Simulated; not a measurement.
**Charge state −1 of H_N in GaN (P6_3mc)**

Wanted: the geometry of H_N at charge −1 in GaN (P6_3mc), and the states that it brings. We take a cell of 72 host atoms with 1 N taken out and 1 H put in.

Main program and level: unnamed code; plane-wave PAW DFT, r2SCAN; relaxation and single points of a defect supercell at fixed charge in a uniform background.

## 1. Starting point

The cell holds 72 atoms: 36 Ga, 35 N and 1 H. Its edges and angles: a = 9.550 Å, b = 9.550 Å, c = 10.368 Å, α = 90.0°, β = 90.0°, γ = 120.0°. It derives from GaN (space group P6_3mc). Nearest the centre at fractional (0.556, 0.444, 0.438): H35 at 0.00 Å, Ga26 at 1.95 Å, Ga58 at 1.95 Å, Ga34 at 1.95 Å, Ga33 at 1.95 Å, N28 at 3.18 Å, N32 at 3.18 Å, N60 at 3.18 Å. The cell carries charge −1.

Coordinates:

```xyz
72
Lattice="9.5498 0.0000 0.0000 -4.7749 8.2704 0.0000 0.0000 0.0000 10.3677" Properties=species:S:1:pos:R:3 pbc="T T T"
Ga    1.5916    0.9189    2.5873
Ga    0.0000    1.8379    5.1792
N     1.5916    0.9189    4.5405
N     0.0000    1.8379    1.9486
Ga    1.5916    0.9189    7.7711
Ga    0.0000    1.8379   10.3630
N     1.5916    0.9189    9.7243
N     0.0000    1.8379    7.1324
Ga    0.0000    3.6757    2.5873
Ga   -1.5916    4.5947    5.1792
N     0.0000    3.6757    4.5405
N    -1.5916    4.5947    1.9486
Ga    0.0000    3.6757    7.7711
Ga   -1.5916    4.5947   10.3630
N     0.0000    3.6757    9.7243
N    -1.5916    4.5947    7.1324
Ga   -1.5916    6.4325    2.5873
Ga   -3.1833    7.3515    5.1792
N    -1.5916    6.4325    4.5405
N    -3.1833    7.3515    1.9486
Ga   -1.5916    6.4325    7.7711
Ga   -3.1833    7.3515   10.3630
N    -1.5916    6.4325    9.7243
N    -3.1833    7.3515    7.1324
Ga    4.7749    0.9189    2.5873
Ga    3.1833    1.8379    5.1792
N     4.7749    0.9189    4.5405
N     3.1833    1.8379    1.9486
Ga    4.7749    0.9189    7.7711
Ga    3.1833    1.8379   10.3630
N     4.7749    0.9189    9.7243
N     3.1833    1.8379    7.1324
Ga    3.1833    3.6757    2.5873
Ga    1.5916    4.5947    5.1792
H     3.1833    3.6757    4.5405
N     1.5916    4.5947    1.9486
Ga    3.1833    3.6757    7.7711
Ga    1.5916    4.5947   10.3630
N     3.1833    3.6757    9.7243
N     1.5916    4.5947    7.1324
Ga    1.5916    6.4325    2.5873
Ga    0.0000    7.3515    5.1792
N     1.5916    6.4325    4.5405
N     0.0000    7.3515    1.9486
Ga    1.5916    6.4325    7.7711
Ga    0.0000    7.3515   10.3630
N     1.5916    6.4325    9.7243
N     0.0000    7.3515    7.1324
Ga    7.9582    0.9189    2.5873
Ga    6.3665    1.8379    5.1792
N     7.9582    0.9189    4.5405
N     6.3665    1.8379    1.9486
Ga    7.9582    0.9189    7.7711
Ga    6.3665    1.8379   10.3630
N     7.9582    0.9189    9.7243
N     6.3665    1.8379    7.1324
Ga    6.3665    3.6757    2.5873
Ga    4.7749    4.5947    5.1792
N     6.3665    3.6757    4.5405
N     4.7749    4.5947    1.9486
Ga    6.3665    3.6757    7.7711
Ga    4.7749    4.5947   10.3630
N     6.3665    3.6757    9.7243
N     4.7749    4.5947    7.1324
Ga    4.7749    6.4325    2.5873
Ga    3.1833    7.3515    5.1792
N     4.7749    6.4325    4.5405
N     3.1833    7.3515    1.9486
Ga    4.7749    6.4325    7.7711
Ga    3.1833    7.3515   10.3630
N     4.7749    6.4325    9.7243
N     3.1833    7.3515    7.1324
```

Known beforehand: the electronic dielectric constant, (5.83, 5.83, 6.02), and the static one, (10.10, 10.10, 11.19), computed on the host (DFPT, PBEsol, on the r2SCAN cell), and a cell off the functional's own equilibrium shifts the ionic part.

The cell's shortest repeat is 9.5 Å.

The total moment is held at 1 μB.

## 2. Relaxing the atoms, r2SCAN

Random displacements of about 0.05 Å break the site symmetry at the start, so that the relaxation can reach a distorted minimum if there is one. Forces are taken at one point at (¼, ¼, ¼). The cell holds 1 electron more than the neutral one, with a uniform background that keeps it neutral on the whole. The electron count is odd, so at least one spin is unpaired; this run locks the moment at 1 μB.

Input file qm1_M1.relax/input.yaml:

```yaml
crystal:
  lattice:
    - [3.18327254, 0.0, 0.0]
    - [-1.59163627, 2.75679489, 0.0]
    - [0.0, 0.0, 5.18383161]
  atoms:
    - { symbol: Ga, position: [0.66666667, 0.33333333, 0.49910624] }
    - { symbol: Ga, position: [0.33333333, 0.66666667, 0.99910624] }
    - { symbol: "N", position: [0.66666667, 0.33333333, 0.87589376] }
    - { symbol: "N", position: [0.33333333, 0.66666667, 0.37589376] }
  supercell: [3, 3, 2]
  defects: [{ substitution: { at: 34, symbol: H } }]
total_charge: -1
basis:
  ecutwfc: 500
  xc_grid: 2
hamiltonian:
  xc: r2scan
  pseudopotentials: { kind: paw, paw: { folder: soft_1 } }
kpoints:
  mp_grid: { grid: [1, 1, 1], shift: [0.25, 0.25, 0.25] }
magnetization:
  spin_polarized: true
  initial_magnetization: 1
  spin_locking: { lock_magnetization: hard }
scf:
  occupations: { method: fixed }
  max_iter: 80
output:
  forces: true
  charged_corrections: { epsilon: [5.83, 5.83, 6.02], static_epsilon: [10.1, 10.1, 11.19] }
relax:
  f_tol: 0.02
  max_steps: 80
  random_displacement: { amplitude: 0.05, seed: 1446 }
checkpoint:
  write: "../qm1_M1.relax.run"
  compress: false
  write_wavefunctions: true
  write_every: 100000
```

Launch:

```bash
> dft run input.yaml --threads 4 --pin off --max-ram 15073MiB --backend cpu --events-out ev --progress --plain --runs-dir out
```

Numbers of over 12 decimals in the logs are rounded to 6 here.

The log of the run:

```text
[... repeated set-up lines and file paths are left out, and long positions are rounded to six places ...]
Warning: This run holds its total moment fixed (magnetization.spin_locking.lock_magnetization: hard) and mixes its density by anderson or broyden (scf.mixing.algorithm, typed or taken by auto). [...]
Engine: dft, aarch64-unknown-linux-gnu
Pseudopotentials: kind: paw
Pseudopotential: Ga, paw, valence charge 13, recommended cutoff 500 eV (meta_gga), soft_1/Ga.paw
Pseudopotential: N, paw, valence charge 5, recommended cutoff 500 eV (meta_gga), soft_1/N.paw
Pseudopotential: H, paw, valence charge 1, recommended cutoff 500 eV (meta_gga), soft_1/H.paw
Functional definition: r2SCAN
  parameter k0 = 0.174
  parameter k1 = 0.065
  parameter a1 = 4.9479
  exchange = r2scan_x(k0 = k0, k1 = k1, a1 = a1)
  correlation = r2scan_c
Crystal: 72 atoms, lattice volume = 818.845 Å³
Basis set: ecut = 500 eV, 20899 PW (Γ), exchange–correlation on 144×144×160 points (8 copies of the dense FFT grid, shifted against one another)
Bands: 395, of which v1, the nominal top of the filled ones, is band 323 counted from 1 (322 counted from 0)
Symmetry: 1 space group operations
k-points: 1
Non-local potential: Ga, projectors of the file, l = 0: 2, l = 1: 2, l = 2: 3, l = 3: 1
Non-local potential: N, projectors of the file, l = 0: 2, l = 1: 2, l = 2: 1
Non-local potential: H, projectors of the file, l = 0: 2, l = 1: 1
PAW form: soft (Blöchl's): semilocal exchange-correlation on the pseudo side does not see the compensation charge
PAW frozen core: Ga, regenerated for the run's functional (the file was generated under x = pbe(κ = 0.804, μ = 0.219515), c = pbe(β = 0.066725))
PAW frozen core: N, regenerated for the run's functional (the file was generated under x = pbe(κ = 0.804, μ = 0.219515), c = pbe(β = 0.066725))
PAW one-centre angular grid: Ga, 590 points (default); XC on 160 Gauss nodes
PAW one-centre angular grid: N, 302 points (default); XC on 160 Gauss nodes
PAW one-centre angular grid: H, 302 points (default); XC on 160 Gauss nodes
Initial density: superposition of atomic densities (chi_scale 0.1, normalization cell, long waves kept (reshape's long-wave potential 0.22 eV rms))
Starting moments: Σ|m| = 1 μB on 72 of 72 sites
Initial wavefunctions: pseudopotential atomic-orbital guess
Functional: x = r2scan, c = r2scan; τ floored in thin density (d = 2e-4 eV/Å³)
SCF iter   1: F=—  HF=-149977.275155 eV  |F-HF|=—  |Δ(HF+E_count)|=         —  Δρ=5.52e-2 (↑5.36e-2 ↓5.52e-2)  dr2=8.32e1  dr2_τ=2.47e0  dr2_m=6.50e-2  M=1.000 μB ∫|m|=1.050 μB  β_m=1.20  ethr=3.10e-3  ⟨swp⟩=4.0  Hψ=2070  notcnv=0  defer=134
preconditioner: auto → Resta (q_TF=auto, 2.622 Å⁻¹)  ε∞=4.5  [insulator: Δε(μ)=0.051 eV  Ē_g=17.726 eV  n_scr=236 (ndim 8)  ℏωp=33.0 eV  f_vac=0.000  ε∞_Penn≈4.5]
spin=Collinear: Resta preconditioning applied to the charge; magnetization (m = ρ↑ − ρ↓) channel mixes plain (no charge-response kernel on spin).
SCF iter   2: F=—  HF=-149964.716604 eV  |F-HF|=—  |Δ(HF+E_count)|=    1.26e1  Δρ=3.49e-2 (↑3.49e-2 ↓3.46e-2)  dr2=3.04e1  dr2_τ=1.20e-1  dr2_m=3.27e-3  M=1.000 μB ∫|m|=1.214 μB  β_m=1.20  ethr=3.10e-3  ⟨swp⟩=2.0  Hψ=1503  notcnv=0  defer=137  κ⁻¹=1.0e0(r=1)
SCF iter   3: F=—  HF=-149962.604606 eV  |F-HF|=—  |Δ(HF+E_count)|=    2.11e0  Δρ=1.65e-2 (↑1.61e-2 ↓1.65e-2)  dr2=4.98e0  dr2_τ=2.81e-2  dr2_m=2.94e-3  M=1.000 μB ∫|m|=1.261 μB  β_m=1.20  ethr=3.10e-3  ⟨swp⟩=2.0  Hψ=1304  notcnv=0  defer=138  κ⁻¹=8.1e-2(r=2)
SCF iter   4: F=—  HF=-149962.700482 eV  |F-HF|=—  |Δ(HF+E_count)|=   9.59e-2  Δρ=9.04e-3 (↑9.04e-3 ↓8.89e-3)  dr2=1.49e0  dr2_τ=1.40e-2  dr2_m=1.14e-3  M=1.000 μB ∫|m|=1.221 μB  β_m=1.20  ethr=7.72e-4  ⟨swp⟩=2.0  Hψ=871  notcnv=0  defer=141  κ⁻¹=1.2e-2(r=3)
SCF iter   5: F=—  HF=-149962.660132 eV  |F-HF|=—  |Δ(HF+E_count)|=   4.04e-2  Δρ=2.25e-3 (↑2.25e-3 ↓1.96e-3)  dr2=1.59e-1  dr2_τ=7.05e-4  dr2_m=8.32e-4  M=1.000 μB ∫|m|=1.215 μB  β_m=1.20  ethr=2.31e-4  ⟨swp⟩=2.5  Hψ=987  notcnv=0  defer=138  κ⁻¹=4.7e-4(r=4)
SCF iter   6: F=—  HF=-149962.694912 eV  |F-HF|=—  |Δ(HF+E_count)|=   3.48e-2  Δρ=1.53e-3 (↑1.34e-3 ↓1.53e-3)  dr2=5.35e-2  dr2_τ=2.12e-4  dr2_m=1.14e-3  M=1.000 μB ∫|m|=1.273 μB  β_m=1.20  ethr=2.46e-5  ⟨swp⟩=3.0  Hψ=882  notcnv=0  defer=141  κ⁻¹=2.9e-4(r=5)
SCF iter   7: F=—  HF=-149962.723797 eV  |F-HF|=—  |Δ(HF+E_count)|=   2.89e-2  Δρ=1.15e-3 (↑1.15e-3 ↓1.00e-3)  dr2=2.28e-2  dr2_τ=1.10e-4  dr2_m=3.27e-3  M=1.000 μB ∫|m|=1.505 μB  β_m=1.20  ethr=8.29e-6  ⟨swp⟩=3.0  Hψ=1063  notcnv=0  defer=141  κ⁻¹=1.3e-4(r=6)
SCF iter   8: F=—  HF=-149962.774063 eV  |F-HF|=—  |Δ(HF+E_count)|=   5.03e-2  Δρ=1.22e-3 (↑1.22e-3 ↓1.09e-3)  dr2=4.07e-2  dr2_τ=1.45e-4  dr2_m=4.90e-3  M=1.000 μB ∫|m|=1.907 μB  β_m=1.20  ethr=3.53e-6  ⟨swp⟩=3.0  Hψ=1525  notcnv=0  defer=141  κ⁻¹=5.5e-5(r=7)
SCF iter   9: F=—  HF=-149962.770869 eV  |F-HF|=—  |Δ(HF+E_count)|=   3.19e-3  Δρ=1.24e-3 (↑1.24e-3 ↓1.11e-3)  dr2=4.27e-2  dr2_τ=1.67e-4  dr2_m=5.36e-3  M=1.000 μB ∫|m|=1.882 μB  β_m=1.20  ethr=3.53e-6  ⟨swp⟩=2.0  Hψ=879  notcnv=0  defer=141  κ⁻¹=1.2e-6(r=8)
SCF iter  10: F=—  HF=-149962.774129 eV  |F-HF|=—  |Δ(HF+E_count)|=   3.26e-3  Δρ=1.22e-3 (↑1.22e-3 ↓1.09e-3)  dr2=4.29e-2  dr2_τ=1.62e-4  dr2_m=5.09e-3  M=1.000 μB ∫|m|=1.904 μB  β_m=1.20  ethr=3.53e-6  ⟨swp⟩=2.0  Hψ=878  notcnv=0  defer=131  κ⁻¹=2.1e-7(r=8)
SCF iter  11: F=—  HF=-149962.790537 eV  |F-HF|=—  |Δ(HF+E_count)|=   1.64e-2  Δρ=7.11e-4 (↑7.11e-4 ↓7.11e-4)  dr2=8.97e-3  dr2_τ=5.28e-5  dr2_m=1.69e-3  M=1.000 μB ∫|m|=2.015 μB  β_m=1.20  ethr=3.53e-6  ⟨swp⟩=3.0  Hψ=1522  notcnv=0  defer=141  κ⁻¹=1.2e-6(r=8)
SCF iter  12: F=—  HF=-149962.790047 eV  |F-HF|=—  |Δ(HF+E_count)|=   4.90e-4  Δρ=6.40e-4 (↑6.40e-4 ↓6.32e-4)  dr2=3.21e-3  dr2_τ=4.70e-5  dr2_m=2.49e-3  M=1.000 μB ∫|m|=2.253 μB  β_m=1.20  ethr=1.39e-6  ⟨swp⟩=3.0  Hψ=1694  notcnv=0  defer=141  κ⁻¹=1.5e-6(r=8)
SCF iter  13: F=—  HF=-149962.802256 eV  |F-HF|=—  |Δ(HF+E_count)|=   1.22e-2  Δρ=2.50e-4 (↑2.50e-4 ↓2.31e-4)  dr2=3.00e-3  dr2_τ=6.31e-6  dr2_m=1.02e-4  M=1.000 μB ∫|m|=2.131 μB  β_m=1.20  ethr=4.98e-7  ⟨swp⟩=3.0  Hψ=1528  notcnv=0  defer=141  κ⁻¹=1.7e-5(r=8)
SCF iter  14: F=—  HF=-149962.798946 eV  |F-HF|=—  |Δ(HF+E_count)|=   3.31e-3  Δρ=3.04e-4 (↑3.04e-4 ↓2.93e-4)  dr2=7.32e-4  dr2_τ=1.09e-5  dr2_m=5.75e-4  M=1.000 μB ∫|m|=2.063 μB  β_m=1.20  ethr=4.65e-7  ⟨swp⟩=3.0  Hψ=1586  notcnv=0  defer=141  κ⁻¹=2.3e-5(r=8)
[...]
SCF iter   3: F=—  HF=-149966.076697 eV  |F-HF|=—  |Δ(HF+E_count)|=   2.53e-5  Δρ=1.24e-4 (↑1.21e-4 ↓1.24e-4)  dr2=2.63e-4  dr2_τ=9.47e-7  dr2_m=6.62e-7  M=1.000 μB ∫|m|=1.196 μB  β_m=1.20  ethr=1.29e-7  ⟨swp⟩=2.0  Hψ=966  notcnv=0  defer=130  κ⁻¹=2.0e-1(r=2)
SCF iter   4: F=—  HF=-149966.076715 eV  |F-HF|=—  |Δ(HF+E_count)|=   1.72e-5  Δρ=3.02e-5 (↑2.95e-5 ↓3.02e-5)  dr2=2.41e-5  dr2_τ=1.02e-7  dr2_m=3.72e-7  M=1.000 μB ∫|m|=1.196 μB  β_m=1.20  ethr=4.08e-8  ⟨swp⟩=2.0  Hψ=1121  notcnv=0  defer=130  κ⁻¹=1.2e-2(r=3)
SCF iter   5: F=—  HF=-149966.077218 eV  |F-HF|=—  |Δ(HF+E_count)|=   5.04e-4  Δρ=1.84e-5 (↑1.84e-5 ↓1.61e-5)  dr2=6.78e-6  dr2_τ=2.21e-8  dr2_m=9.35e-8  M=1.000 μB ∫|m|=1.196 μB  β_m=1.20  ethr=3.74e-9  ⟨swp⟩=2.0  Hψ=964  notcnv=0  defer=130  κ⁻¹=4.7e-3(r=4)
SCF iter   6: F=—  HF=-149966.077219 eV  |F-HF|=—  |Δ(HF+E_count)|=   4.72e-7  Δρ=1.03e-5 (↑9.21e-6 ↓1.03e-5)  dr2=1.99e-6  dr2_τ=8.87e-9  dr2_m=3.38e-8  M=1.000 μB ∫|m|=1.196 μB  β_m=1.20  ethr=1.05e-9  ⟨swp⟩=2.0  Hψ=875  notcnv=0  defer=130  κ⁻¹=9.0e-4(r=5)
SCF iter   7: F=—  HF=-149966.077219 eV  |F-HF|=—  |Δ(HF+E_count)|=   2.56e-7  Δρ=3.46e-6 (↑3.46e-6 ↓3.09e-6)  dr2=2.68e-7  dr2_τ=1.80e-9  dr2_m=5.13e-9  M=1.000 μB ∫|m|=1.196 μB  β_m=1.20  ethr=3.09e-10  ⟨swp⟩=2.0  Hψ=1295  notcnv=0  defer=130  κ⁻¹=2.0e-4(r=6)
SCF iter   8: F=-149966.077219 eV  HF=-149966.077219 eV  |F-HF|=6.87e-8  |Δ(HF+E_count)|=   1.12e-7  Δρ=1.69e-6 (↑1.66e-6 ↓1.69e-6)  dr2=8.34e-8  dr2_τ=3.96e-10  dr2_m=3.34e-10  M=1.000 μB ∫|m|=1.196 μB  ethr=1.55e-11  ⟨swp⟩=4.0  Hψ=2086  notcnv=0
SCF 14 converged in 8 iterations: F = -149966.077219 eV  dr2 = 8.34e-8
relax step  14: F+E_penalty+E_count = -149966.07721915 eV  Δ(F+E_penalty+E_count) = -1.071e-3 eV  max|allowed force component| = 1.132e-2 eV/Å  Δτ_max = 0.0224 Å  (8 SCF iters, accepted)
NSCF: frozen V_eff on 1 k-points
the band table was solved once a step of the walk had ended and its energy, with any forces and stress, was formed, with the checks that follow a solve (2940 applications of the Hamiltonian). They found nothing against the state; [...]
iter 1 solved again at ethr=1.29e-11 eV; its pass at ethr=3.10e-3 eV (dr2=8.34e-8 eV) is discarded
SCF iter   1: F=—  HF=-149966.077219 eV  |F-HF|=—  |Δ(HF+E_count)|=         —  Δρ=1.69e-6 (↑1.66e-6 ↓1.69e-6)  dr2=8.33e-8  dr2_τ=3.96e-10  dr2_m=3.34e-10  M=1.000 μB ∫|m|=1.196 μB  β_m=1.20  ethr=1.29e-11  ⟨swp⟩=1.0  Hψ=2198  notcnv=0
SCF iter   2: F=-149966.077219 eV  HF=-149966.077219 eV  |F-HF|=4.18e-8  |Δ(HF+E_count)|=   4.07e-8  Δρ=1.30e-6 (↑1.27e-6 ↓1.30e-6)  dr2=4.90e-8  dr2_τ=2.09e-10  dr2_m=4.41e-11  M=1.000 μB ∫|m|=1.196 μB  ethr=1.29e-11  ⟨swp⟩=3.0  Hψ=1658  notcnv=0
SCF 15 converged in 2 iterations: F = -149966.077219 eV  dr2 = 4.90e-8
NSCF: frozen V_eff on 1 k-points
the band table was solved once a step of the walk had ended and its energy, with any forces and stress, was formed, with the checks that follow a solve (2230 applications of the Hamiltonian). They found nothing against the state; [...]
SCF converged after 2 iterations
Stability not checked: this state was not tested for a lower state beside it, because the mixer in use, unlike msr1, does not test its closes by its own steps (another_mixer; see scf.mixing.algorithm and scf.lower_state_search)
Magnetization: 1.0000 μB (323.0000 up, 322.0000 down)
Absolute magnetization: 1.1865 μB (∫|ρ↑−ρ↓|, with the PAW one-centre terms)
Spin contamination: 0.0066 ħ² per cell (⟨S²⟩ above its minimum at these occupations)
Per-site moments (μB) at R_I (Å): [(1.800285291210998e-5, 0.803623), (-0.000272196, 0.800587), (0.024378, 0.788737), [... 69 left out ...]
Free energy (F): -149966.077219 eV
Harris-Foulkes:  -149966.077219 eV  (|F-HF|=4.18e-8)
Internal energy: -149966.077219 eV  (E = F + TS)
E sigma→0 (E₀):  -149966.077219 eV
Fermi energy:    11.752133 (↑ 11.752133, ↓ 10.493420) eV
--- Per-component energies (eV) ---
  E_band       = -594.197183
  E_kinetic    = 8556.693868
  E_local      = -51018.794476  (includes V_loc(G=0)·N_el)
  E_nonlocal   = -1948.959320
  E_hartree    = 32384.105402
  E_xc         = -4133.478652
  E_vxc        = -4988.467260  (∫ρ·V_xc dr)
  E_paw        = -76950.506363  (= ΣΔE_a)
  E_vpaw       = -16234.848122  (= ΣTr[D̂ρ^β])
  E_aug_tail   = 0.000805  (compensation charges beyond the density's cutoff)
  E_vtau       = 271.967037  (kinetic-family band-sum trace: ∫τ·v_τ [+ j·A + Jᵃ·Aᵃ] dr)
  E_ewald      = -56830.593363
  E_core_change = -24.545120  (= ΣΔE_core)
  E_smearing   = -0.000000  (= −TS)
  E_closure    = 0.000000  (closes the sum)
  E_deformation_potential = -17.997331  (in the stress; not in F)
  Σ components = -149966.077219   (vs F -149966.077219, Δ=0.00e0)
--- Forces (eV/Å), atoms counted from 1 ---
  atom   1  Ga    -0.00133529    -0.00120772     0.00085608
  atom   2  Ga     0.00244150     0.00066247    -0.00249167
  [... 23 atoms left out ...]
  atom  26  Ga    -0.00060416    -0.00837077    -0.00979009
  [... 1 atom left out ...]
  atom  28  N      0.00057507     0.00798160     0.00286157
  [... 3 atoms left out ...]
  atom  32  N     -0.00278689     0.00082237     0.00214711
  atom  33  Ga    -0.00991164    -0.01104644     0.00624983
  atom  34  Ga     0.00647252     0.01131475    -0.00504768
  atom  35  H      0.01124715     0.00721759    -0.00311711
  atom  36  N      0.00037254    -0.00056302     0.00181042
  [... 21 atoms left out ...]
  atom  58  Ga    -0.00509644     0.00687737     0.00229259
  [... 1 atom left out ...]
  atom  60  N      0.00358352     0.00336360     0.00065884
  [... 3 atoms left out ...]
  atom  64  N      0.00157027    -0.00248747    -0.00195319
  [... 8 atoms left out ...]
  max |Σ_I F_I| component: 3.82e-3 eV/Å
--- Charged-cell corrections in eV (Makov–Payne, q = -1.000 e, ε = [10.100, 10.100, 11.190]) ---
  F (periodic)     = -149966.077219  (uncorrected; the corrections below are reported, never added to it)
  E_corr1          = +0.209877  (monopole, q²α_M/2ε̄L, of the cell on which ε is isotropic)
  F Makov-Payne    = -149965.867342  (F + E_corr1; no measured alignment; for a localised charge, not one spread in a band: unchecked)
  no potential alignment in this run, which stands beside a crystal: run the host's input off dft write-host-input, and read the two finished runs by dft place-levels (neither reads a slab, a wire or a sheet, whose cell leaves a vacuum)
--- Band table (eV) ---
  k-point 0 ↑: bands = ["-7.2224", "-7.0177", "-7.0035", "-6.9071", [... 387 left out ...] "18.6548", "18.7387", "18.7826", "18.8754"]
  k-point 0 ↓: bands = ["-7.2126", "-7.0115", "-6.9859", "-6.8993", [... 387 left out ...] "18.6794", "18.7579", "18.8057", "18.9024"]
--- Relaxed structure (14 steps of the walk, 14 accepted, 0 SCFs on fresh bases) ---
  F+E_penalty+E_count = -149966.07721915 eV   max|allowed force component| = 1.132e-2 eV/Å
  atoms:
    - { symbol: Ga, position: [0.224687, 0.111114, 0.250306] }
    - { symbol: Ga, position: [0.115715, 0.226813, 0.499239] }
    [... 23 atoms left out ...]
    - { symbol: Ga, position: [0.435309, 0.222355, 0.502351] }
    [... 1 atom left out ...]
    - { symbol: N, position: [0.442334, 0.215231, 0.178560] }
    [... 3 atoms left out ...]
    - { symbol: N, position: [0.444360, 0.221025, 0.692485] }
    - { symbol: Ga, position: [0.556528, 0.441690, 0.241246] }
    - { symbol: Ga, position: [0.473893, 0.557534, 0.505921] }
    - { symbol: H, position: [0.474789, 0.355253, 0.380770] }
    - { symbol: N, position: [0.447110, 0.558238, 0.185455] }
    [... 21 atoms left out ...]
    - { symbol: Ga, position: [0.754548, 0.563572, 0.499683] }
    [... 1 atom left out ...]
    - { symbol: N, position: [0.781842, 0.558147, 0.184615] }
    [... 3 atoms left out ...]
    - { symbol: N, position: [0.781313, 0.558816, 0.692684] }
    [... 8 atoms left out ...]
```

The job ended after 14 min (4 threads of Arm Neoverse V2, shared host; peak memory 4.9 GiB).

Relaxation path:

```
step  energy less that of the first step (eV)  largest force component (eV/Å)
   1                                   0.0000                          1.5877
   2                                  -1.5301                          1.1223
   3                                  -2.3250                          1.1707
   4                                  -2.6802                          0.9727
   5                                  -2.9911                          0.4760
   6                                  -3.1127                          0.6538
   7                                  -3.1915                          0.3031
   8                                  -3.2338                          0.2122
   9                                  -3.2510                          0.1739
  10                                  -3.2606                          0.0595
  11                                  -3.2648                          0.1811
  12                                  -3.2727                          0.0492
  13                                  -3.2730                          0.0700
  14                                  -3.2741                          0.0113
```

The atoms that moved most (Å, from the sites as typed, ahead of the random displacement, the mean shift of all atoms taken out):

```
atom      dx      dy      dz  length
 H35  -0.346  -0.743  -0.592   1.011
Ga34   0.271   0.011   0.067   0.279
Ga58  -0.261   0.061   0.002   0.268
 N11   0.103   0.047   0.032   0.118
 N28   0.013  -0.063  -0.097   0.116
 N59  -0.082   0.059   0.027   0.105
Ga26  -0.088  -0.004   0.030   0.093
Ga33   0.022  -0.028  -0.086   0.093
```

The largest force component ends at 0.0113 eV/Å, within the tolerance of 0.02 eV/Å. The energy fell by 3.27 eV, counted from the randomly displaced start.

Neighbours of H35 at the end:

```
atom  distance (Å)
Ga33         1.655
Ga26         1.692
Ga34         2.331
 N28         2.422
  N3         2.520
Ga58         2.702
 Ga1         2.721
 N27         2.810
```

(Part 1 of 2 ends here.)

[Logs are printed without paths, hosts, clocks, repeated set-up lines and the standing remarks that a program may print on its own settings, such as how far it seeks lower states.]

[Hosts, paths, dates, database ids (printed as entryN), source tags and the programs' standing remarks are cut or masked in the printed files.]

[A defect's name tells the site on which it was built; relaxed atoms can leave that site.]

[For some hosts the program warned that the k-mesh of the response run may be too coarse for force constants and the static dielectric constant; such warnings are not shown here.]
